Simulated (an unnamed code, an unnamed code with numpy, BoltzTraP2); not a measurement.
# Strain and the band edges of HfSeS

Aim: how do the band edges of HfSeS move and split under small strains? The cell was relaxed beforehand at this level; its volume lies 10.4 % under that of the starting entry.

Method: DFT PBEsol+D4, scalar-relativistic, plane waves, PAW, in the unnamed code.

Report form: the programs' logs are mostly left out.

## (1) Set-up

The structure is trigonal, space group P3m1 (No. 156). Conventional cell: a = 3.625 Å, b = 3.625 Å, c = 5.874 Å, α = 90.00°, β = 90.00°, γ = 120.00°. Hf has 3 S at 2.52 Å and 3 Se at 2.65 Å nearest. Nearest to Se lie 3 Hf at 2.65 Å. Nearest to S lie 3 Hf at 2.52 Å. Farther neighbours and most contacts between anions are not listed.

## (2) Tight relaxation

The runs that follow take small differences, which need a base closer to rest than an ordinary relaxation gives.

File input.yaml:

```yaml
crystal:
  lattice:
    - [3.6245334491, -2.826e-07, 0.0]
    - [-1.8122664798, 3.1389381851, 0.0]
    - [0.0, 0.0, 5.8735382693]
  atoms:
    - { symbol: Hf, position: [0.0, 0.0, 0.9872428838] }
    - { symbol: Se, position: [0.3333333333, 0.6666666667, 0.2646622925] }
    - { symbol: S, position: [0.6666666667, 0.3333333333, 0.7480948238] }
kpoints:
  mp_grid: { grid: [12, 12, 6] }
hamiltonian:
  xc: pbesol
  dispersion: d4
scf:
  occupations: { method: fixed }
output:
  forces: true
  stress: true
  eigenvalues: true
relax:
  adjacent_minimum: "off"
  f_tol: 0.001
  max_steps: 60
  cell: { stress_tol: 0.01 }
```

Started as:

```bash
$ dft run input.yaml --threads 2 --pin off --max-ram 5120MiB --backend cpu --events-out ev --progress --plain --runs-dir out
```

It took 13 s on 2 threads of Intel Xeon Platinum 8488C (Sapphire Rapids), shared host; peak memory 0.52 GiB.

Little changed from the start: no atom moved by 0.005 Å and no cell edge by 0.1 %.

Numbers from this step:

```yaml
free_energy: -21912.0044 eV
pressure: -9.79e-4 GPa
energy_per_atom: -7304.0015 eV
volume_per_atom: 22.27 Å³
vbm_k: 0, 0, 0
cbm_k: 0, -0.5, -0.5
gap_on_the_ground_state_mesh: 0.3527 eV
direct_gap_on_the_ground_state_mesh: 1.448 eV
```

## (3) Curvature at the band edges

Central differences along 13 directions give the curvature at each extremum. Two step lengths are used, which the caption names.

input.yaml, the sections that differ from step 2:

```yaml
scf:
  occupations: { method: gaussian, width: 0.01 }
  n_extra_bands: 9
output:
  eigenvalues: true
  eigenstates:
    kpoints:
      - [0.0, -0.5, -0.5]
      - [0.004614899, -0.502307449, -0.5]
      - [0.0, -0.49600338, -0.5]
      - [0.0, -0.5, -0.492521579]
      - [0.003263226, -0.498805576, -0.5]
      - [0.003263227, -0.50445765, -0.5]
      - [0.003263227, -0.501631613, -0.494711958]
      - [0.003263227, -0.501631613, -0.505288042]
      [... 98 more points cut here ...]
checkpoint:
  read: start.run
  write: ck
  compress: false
  write_wavefunctions: false
  write_every: 100000
# crystal, kpoints, hamiltonian: as in step 2
# relax: removed
```

The job ended after 9.7 s (2 threads; peak memory 0.51 GiB; 19 s of CPU time).

This step gave:

- gap: 0.3527 eV
- least direct gap at the extrema: 1.448 eV

Principal masses from central differences at 0.008 and 0.03 1/Å; none where several bands meet, where no mass tensor could be fitted or where the gap at the point is too small for a parabola. Band extrema:

| band | point | k1 | k2 | k3 | valleys in the zone | degeneracy | E - E_VBM (eV) | direct gap there (eV) | m1 (m_e) | m2 (m_e) | m3 (m_e) | DOS mass of one valley (m_e) | conductivity mass (m_e) | non-parabolicity (1/eV) |
| --- | --- | --- | --- | --- | --- | --- | --- | --- | --- | --- | --- | --- | --- | --- |
| conduction | L | 0 | -0.5 | -0.5 | 3 | 1 | 0.3527 | 1.448 | 0.203 | 0.691 | 2.8 | 0.732 | 0.445 | - |
| valence | Γ | 0 | 0 | 0 | 1 | 2 | 0 | 1.472 | - | - | - | - | - | - |

The refined gap is 0.353 eV, within a few meV of the value on the ground-state mesh. Spin–orbit coupling is left out, and with these heavy atoms it can move the edges and change the masses.

## (4) Strained cell: uniform, +0.5 %

Uniform scaling of the cell gives the volume potentials and the stiffness against it.

The cell differs from the one that the last finished run ended in (a 3.625 → 3.643 Å, b 3.625 → 3.643 Å, c 5.874 → 5.903 Å).

File input.yaml:

```yaml
crystal:
  lattice:
    - [3.6426561164, -2.84e-07, 0.0]
    - [-1.8213278122, 3.154632876, 0.0]
    - [0.0, 0.0, 5.9029059606]
  atoms:
    - { symbol: Hf, position: [0.0, 0.0, 0.9872428838] }
    - { symbol: Se, position: [0.3333333333, 0.6666666667, 0.2646622925] }
    - { symbol: S, position: [0.6666666667, 0.3333333333, 0.7480948238] }
kpoints:
  mp_grid: { grid: [9, 9, 6] }
hamiltonian:
  xc: pbesol
  dispersion: d4
scf:
  occupations: { method: gaussian, width: 0.01 }
  n_extra_bands: 7
output:
  forces: true
  stress: true
  eigenvalues: true
  eigenstates:
    kpoints: [[0.5, 0.5, 0.5], [0.0, 0.5, 0.5], [0.5, 0.0, 0.5], [0.0, 0.0, 0.0]]
  write_potential: true
  volumetric_format: npy
relax:
  adjacent_minimum: "off"
  f_tol: 0.002
  max_steps: 30
```

Elapsed: 22 s, on 2 threads; peak memory 0.49 GiB.

Step by step:

```csv
step,energy less that of the first step (eV),largest force component (eV/Å)
1,0.0000,0.1804
2,0.0065,0.4147
3,-0.0026,0.0281
4,-0.0026,0.0053
5,-0.0026,0.0001
```

Relaxation step 2 was tried and not accepted.

The run keeps the 6 symmetry operations that it works with, so distortions that break them were not tested.

The atoms that moved most (Å):

```csv
atom,dx,dy,dz,length
S3,0.000,0.000,0.015,0.015
Se2,0.000,0.000,-0.015,0.015
```

Final coordinates:

```
Hf Se S
1.0
     3.64266    0.00000    0.00000
    -1.82133    3.15463    0.00000
     0.00000    0.00000    5.90291
Hf Se S
1 1 1
Direct
  0.00000 0.00000 0.98720
  0.33333 0.66667 0.26218
  0.66667 0.33333 0.75062
```

From the run's Fermi level; bands 1 to 24 are filled. Levels at the listed points:

```csv
k1,k2,k3,band 22 (eV),band 23 (eV),band 24 (eV),band 25 (eV),band 26 (eV),band 27 (eV)
0.5,0.5,0.5,-3.037,-1.388,-1.329,0.1988,3.288,3.4
0,0.5,0.5,-3.037,-1.388,-1.329,0.1988,3.288,3.4
0.5,0,0.5,-3.037,-1.388,-1.329,0.1988,3.288,3.4
0,0,0,-0.3434,-0.2312,-0.2312,1.254,1.254,1.686
```

The pressure is -0.60 GPa.

First to last step the energy falls by 0.003 eV; the largest move, 0.015 Å, is that of S3 and 1 other atom alike.

## (5) Strained cell: uniform, -0.5 %

The opposite sign, so that central differences cancel the even orders.

The cell differs from the one that the last finished run ended in (a 3.643 → 3.606 Å, b 3.643 → 3.606 Å, c 5.903 → 5.844 Å).

input.yaml, as its differences from that of step 4:

```diff
@@ -2,5 +2,5 @@
   lattice:
-    - [3.6426561164, -2.84e-07, 0.0]
-    - [-1.8213278122, 3.154632876, 0.0]
-    - [0.0, 0.0, 5.9029059606]
+    - [3.6064107819, -2.812e-07, 0.0]
+    - [-1.8032051474, 3.1232434942, 0.0]
+    - [0.0, 0.0, 5.844170578]
   atoms:
```

It took 21 s on 2 threads; peak memory 0.48 GiB; 41 s of CPU time.

The steps of the relaxation:

```csv
step,energy less that of the first step (eV),largest force component (eV/Å)
1,0.0000,0.1798
2,0.0042,0.3588
3,-0.0025,0.0209
4,-0.0025,0.0077
5,-0.0025,0.0001
```

Relaxation step 2 was tried and not accepted.

Forces are held to the 6 operations that the run works with; a distortion that breaks them can't arise in this run.

The atoms that moved most (Å):

```
atom     dx     dy      dz  length
  S3  0.000  0.000  -0.014   0.014
 Se2  0.000  0.000   0.014   0.014
```

Final coordinates:

```
Hf Se S
1.0
     3.60641    0.00000    0.00000
    -1.80321    3.12324    0.00000
     0.00000    0.00000    5.84417
Hf Se S
1 1 1
Direct
  0.00000 0.00000 0.98733
  0.33333 0.66667 0.26704
  0.66667 0.33333 0.74563
```

From the run's Fermi level; bands 1 to 24 are filled. Levels at the listed points:

| k1 | k2 | k3 | band 22 (eV) | band 23 (eV) | band 24 (eV) | band 25 (eV) | band 26 (eV) | band 27 (eV) |
| --- | --- | --- | --- | --- | --- | --- | --- | --- |
| 0.5 | 0.5 | 0.5 | -3.111 | -1.351 | -1.249 | 0.1157 | 3.428 | 3.588 |
| 0 | 0.5 | 0.5 | -3.111 | -1.351 | -1.249 | 0.1157 | 3.428 | 3.588 |
| 0.5 | 0 | 0.5 | -3.111 | -1.351 | -1.249 | 0.1157 | 3.428 | 3.588 |
| 0 | 0 | 0 | -0.2764 | -0.1552 | -0.1552 | 1.298 | 1.298 | 1.627 |

The pressure is 0.72 GPa.

## (6) Strained cell: along x, +0.5 %

A stretch along x gives the potentials and stresses for that axis.

The cell differs from the one that the last finished run ended in (a 3.606 → 3.643 Å, b 3.606 → 3.629 Å, c 5.844 → 5.874 Å).

input.yaml, as its differences from that of step 5:

```diff
@@ -2,5 +2,5 @@
   lattice:
-    - [3.6064107819, -2.812e-07, 0.0]
-    - [-1.8032051474, 3.1232434942, 0.0]
-    - [0.0, 0.0, 5.844170578]
+    - [3.6426561164, -2.826e-07, 0.0]
+    - [-1.8213278122, 3.1389381851, 0.0]
+    - [0.0, 0.0, 5.8735382693]
   atoms:
```

The job ended after 45 s (2 threads; peak memory 0.6 GiB; 89 s of CPU time).

Relaxation path:

| step | energy less that of the first step (eV) | largest force component (eV/Å) |
| --- | --- | --- |
| 1 | 0.0000 | 0.0505 |
| 2 | 0.0004 | 0.1103 |
| 3 | -0.0003 | 0.0074 |
| 4 | -0.0003 | 0.0024 |
| 5 | -0.0003 | 0.0001 |

Relaxation step 2 was tried and not accepted.

Forces are held to the 2 operations that the run works with; a distortion that breaks them can't arise in this run.

Final coordinates:

```xyz
3
Lattice="3.6427 0.0000 0.0000 -1.8213 3.1389 0.0000 0.0000 0.0000 5.8735" Properties=species:S:1:pos:R:3 pbc="T T T"
Hf    0.0000    0.0005    5.7984
Se    0.0000    2.0949    1.5505
S     1.8213    1.0436    4.3982
```

From the run's Fermi level; bands 1 to 24 are filled. Levels at the listed points:

```
 k1   k2   k3  band 22 (eV)  band 23 (eV)  band 24 (eV)  band 25 (eV)  band 26 (eV)  band 27 (eV)
0.5  0.5  0.5        -3.059        -1.378          -1.3        0.1677         3.303         3.442
  0  0.5  0.5         -3.06         -1.37        -1.341        0.1823         3.324         3.451
0.5    0  0.5        -3.059        -1.378          -1.3        0.1677         3.303         3.442
  0    0    0       -0.3159       -0.2354        -0.202         1.237          1.28         1.669
```

## (7) Strained cell: along x, -0.5 %

The cell differs from the one that the last finished run ended in (a 3.643 → 3.606 Å, b 3.629 → 3.620 Å, γ 120.1 → 119.9°).

input.yaml, as its differences from that of step 6:

```diff
@@ -2,4 +2,4 @@
   lattice:
-    - [3.6426561164, -2.826e-07, 0.0]
-    - [-1.8213278122, 3.1389381851, 0.0]
+    - [3.6064107819, -2.826e-07, 0.0]
+    - [-1.8032051474, 3.1389381851, 0.0]
     - [0.0, 0.0, 5.8735382693]
```

Run time: 36 s. Hardware: 2 threads; peak memory 0.59 GiB; 71 s of CPU time.

No atom moved by 0.005 Å in the relaxation.

From the run's Fermi level; bands 1 to 24 are filled. Levels at the listed points:

| k1 | k2 | k3 | band 22 (eV) | band 23 (eV) | band 24 (eV) | band 25 (eV) | band 26 (eV) | band 27 (eV) |
| --- | --- | --- | --- | --- | --- | --- | --- | --- |
| 0.5 | 0.5 | 0.5 | -3.097 | -1.372 | -1.288 | 0.1378 | 3.387 | 3.552 |
| 0 | 0.5 | 0.5 | -3.098 | -1.381 | -1.246 | 0.1228 | 3.381 | 3.526 |
| 0.5 | 0 | 0.5 | -3.097 | -1.372 | -1.288 | 0.1378 | 3.387 | 3.552 |
| 0 | 0 | 0 | -0.3156 | -0.1954 | -0.1606 | 1.261 | 1.305 | 1.636 |

## (8) Strained cell: along z, +0.5 %

A stretch along z gives the potentials and stresses for that axis.

The cell differs from the one that the last finished run ended in (a 3.606 → 3.625 Å, c 5.874 → 5.903 Å; other edges change by under 0.2 %).

input.yaml, as its differences from that of step 7:

```diff
@@ -2,5 +2,5 @@
   lattice:
-    - [3.6064107819, -2.826e-07, 0.0]
-    - [-1.8032051474, 3.1389381851, 0.0]
-    - [0.0, 0.0, 5.8735382693]
+    - [3.6245334491, -2.826e-07, 0.0]
+    - [-1.8122664798, 3.1389381851, 0.0]
+    - [0.0, 0.0, 5.9029059606]
   atoms:
```

Wall time 20 s (2 threads); peak memory 0.48 GiB.

From the run's Fermi level; bands 1 to 24 are filled. Levels at the listed points:

| k1 | k2 | k3 | band 22 (eV) | band 23 (eV) | band 24 (eV) | band 25 (eV) | band 26 (eV) | band 27 (eV) |
| --- | --- | --- | --- | --- | --- | --- | --- | --- |
| 0.5 | 0.5 | 0.5 | -3.077 | -1.391 | -1.292 | 0.1576 | 3.359 | 3.496 |
| 0 | 0.5 | 0.5 | -3.077 | -1.391 | -1.292 | 0.1576 | 3.359 | 3.496 |
| 0.5 | 0 | 0.5 | -3.077 | -1.391 | -1.292 | 0.1576 | 3.359 | 3.496 |
| 0 | 0 | 0 | -0.346 | -0.1931 | -0.1931 | 1.276 | 1.276 | 1.653 |

## (9) Strained cell: along z, -0.5 %

The same strain reversed: the difference of the two runs gives the linear term.

The cell differs from the one that the last finished run ended in (c 5.903 → 5.844 Å).

input.yaml, as its differences from that of step 8:

```diff
@@ -4,3 +4,3 @@
     - [-1.8122664798, 3.1389381851, 0.0]
-    - [0.0, 0.0, 5.9029059606]
+    - [0.0, 0.0, 5.844170578]
   atoms:
```

Wall time 17 s (2 threads); peak memory 0.48 GiB.

From the run's Fermi level; bands 1 to 24 are filled. Levels at the listed points:

| k1 | k2 | k3 | band 22 (eV) | band 23 (eV) | band 24 (eV) | band 25 (eV) | band 26 (eV) | band 27 (eV) |
| --- | --- | --- | --- | --- | --- | --- | --- | --- |
| 0.5 | 0.5 | 0.5 | -3.07 | -1.35 | -1.286 | 0.1582 | 3.355 | 3.491 |
| 0 | 0.5 | 0.5 | -3.07 | -1.35 | -1.286 | 0.1582 | 3.355 | 3.491 |
| 0.5 | 0 | 0.5 | -3.07 | -1.35 | -1.286 | 0.1582 | 3.355 | 3.491 |
| 0 | 0 | 0 | -0.2755 | -0.1943 | -0.1943 | 1.275 | 1.275 | 1.662 |

## (10) Deformation potentials

Levels of different cells share no zero. Differences between bands need none; single edges are taken against the potential at the nuclei and a deep semicore band.

This step: DFT PBEsol+D4, scalar-relativistic, plane waves, PAW (unnamed code with numpy post-processing).

Numbers from this step:

```yaml
modulus_for_uniform_scaling_voigt: 43.9 GPa
conduction_volume_potential: 5.257 eV, from the deepest semicore band
valence_volume_potential: -0.047 eV, from the deepest semicore band
longitudinal_constants: 134.8, 134.8, 44.4 GPa, along x, y and z of the run's Cartesian frame, ions relaxed
effective_acoustic_potentials: 5.57, 2.44 eV, electrons and holes, as the scattering model takes them: the volume part, with a shear part where a uniaxial potential or b and d were obtained; below cubic symmetry the r.m.s. over the strain directions that were run, each counted once
bulk_modulus: 32 GPa
volume_deformation_potential_of_the_gap: 5.304 eV, dE_gap/dlnV
pressure_coefficient_of_the_gap: -80.7 meV/GPa
```

Central differences at +-0.005; hydro per unit volume strain; mean over a degenerate set; potential at the nuclei: smooth potential under a Gaussian of 0.2 Å, mean over atoms; neither reference gives absolute potentials. Deformation, by row:

```
strain        band  point  kx (Å⁻¹)  ky (Å⁻¹)  kz (Å⁻¹)  dE/d(strain), from the electrostatic potential at the nuclei (eV)  the same from the deepest semicore band (eV)  lowest branch less the mean (eV)  highest branch less the mean (eV)
 hydro  conduction      L    -0.867       0.5    -0.535                                                              3.355                                         5.257                                 -                                  -
 hydro     valence      Γ         0         0         0                                                             -1.949                                        -0.047                                 0                                  0
    xx  conduction      L    -0.867       0.5    -0.535                                                              4.267                                         6.762                                 -                                  -
    xx  conduction      L         0    -1.001    -0.535                                                              7.227                                         9.722                                 -                                  -
    xx     valence      Γ         0         0         0                                                             -2.795                                          -0.3                            -3.408                              3.408
    zz  conduction      L    -0.867       0.5    -0.535                                                             -0.444                                         0.273                                 -                                  -
    zz     valence      Γ         0         0         0                                                             -0.257                                          0.46                                 0                                  0
```

One per cent more volume, by uniform scaling, moves the gap of 0.35 eV by +53 meV.

## (11) Summary of results

| Property | Result |
| --- | --- |
| modulus for uniform scaling (Voigt) | 43.9 GPa |
| conduction volume potential | 5.257 eV, from the deepest semicore band |
| valence volume potential | -0.047 eV, from the deepest semicore band |
| longitudinal constants | 134.8, 134.8, 44.4 GPa, along x, y and z of the run's Cartesian frame, ions relaxed |
| effective acoustic potentials | 5.57, 2.44 eV, electrons and holes, as the scattering model takes them: the volume part, with a shear part where a uniaxial potential or b and d were obtained; below cubic symmetry the r.m.s. over the strain directions that were run, each counted once |
| bulk modulus | 32 GPa |
| volume deformation potential of the gap | 5.304 eV, dE_gap/dlnV |
| pressure coefficient of the gap | -80.7 meV/GPa |

**Reading.** The gap changes by 5.30 eV per unit of uniform volume strain, and by -81 meV per GPa of hydrostatic pressure. Uniform shrinking of the cell narrows the gap. Pressure strains the axes unevenly, the soft one most, so the pressure coefficient follows from the strain along each axis and is not the volume potential over the bulk modulus. Differences between bands need no reference. Shifts of a single edge depend on the reference, and neither one used here is absolute. Spin–orbit coupling is left out, which can shift and split bands of the heavier elements. Below cubic symmetry pressure strains the axes unequally, so the pressure coefficient is built from the potentials along the axes and differs from −a/B.

[Launcher and loader lines and one remark on files are left out of these logs.]

[Logs are printed without paths, hosts, clocks, repeated set-up lines and the standing remarks that a program may print on its own settings, such as how far it seeks lower states.]

[Hosts, paths, dates, database ids (printed as entryN), source tags and the programs' standing remarks are cut or masked in the printed files.]
